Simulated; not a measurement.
Computed results, one entry a study.

### A frame of liquid Al2O3 from 2500 K (125 atoms): geometry optimisation

The cell holds 125 atoms: 50 Al and 75 O. Cell: a = 11.463 Å, b = 11.463 Å, c = 11.463 Å, α = 90.0°, β = 90.0°, γ = 90.0°. 125 atoms (50 Al, 75 O) placed at random at 2.81 g/cm^3, melted at 4500 K for 20 ps at fixed volume with the Morse and Coulomb pair potential with partial charges (Pedone, Malavasi, Menziani, Cormack and Segre, J. Phys. Chem. B 110, 11780 (2006)). Snapshot at the end of a hold of 20 ps at 2500 K and fixed volume. The density is a measured one.; then relaxed.

| Quantity | Value |
| --- | --- |
| method | Kohn-Sham DFT, PBEsol, PAW (set soft_2), plane waves |
| program | unnamed code |
| settings of one run | cutoff 420 eV, 1×1×1 k-mesh, Fermi-Dirac occupations, smearing width 0.025 eV, threads 4, repeats 1×1×1 |
| cost | 5 runs, 3.4 min in all on 4 threads of Intel Xeon Platinum 8488C (Sapphire Rapids), shared host (the runs of this entry) |
| notes | One k-point samples the zone, so gaps and level spacings can miss the band edges. The highest filled and lowest empty levels differ by 2.25 eV (at Γ alone); a semilocal functional tends to put such gaps too low. In a disordered cell it changes from sample to sample and from frame to frame. |
| energy change in the relaxation | -401.8 meV/atom |
| r.m.s. displacement | 0.574 Å |
| largest displacement | 1.596 Å |
| free energy per atom | -547.6256 eV/atom |
| pressure | -6.812 GPa |
| r.m.s. force component | 0.00559 eV/Å |
| spacing of highest filled and lowest empty level | 2.245 eV |
| wall time of the 4 DFT runs | 3.4 min |

Relaxation lowers the energy by 402 meV/atom and moves atoms by 0.57 Å r.m.s.; the r.m.s. force component goes from 2.1 to 0.0056 eV/Å, the pressure goes from -3.6 to -6.8 GPa, and the gap from 1.17 to 2.25 eV. By the final cutoffs 14 of 210 bonded pairs parted and 22 joined. First to last step the energy falls by 50.226 eV; the largest move, 1.60 Å, is that of O56.

[Hosts, paths, dates, database ids (printed as entryN), source tags and the programs' standing remarks are cut or masked in the printed files.]
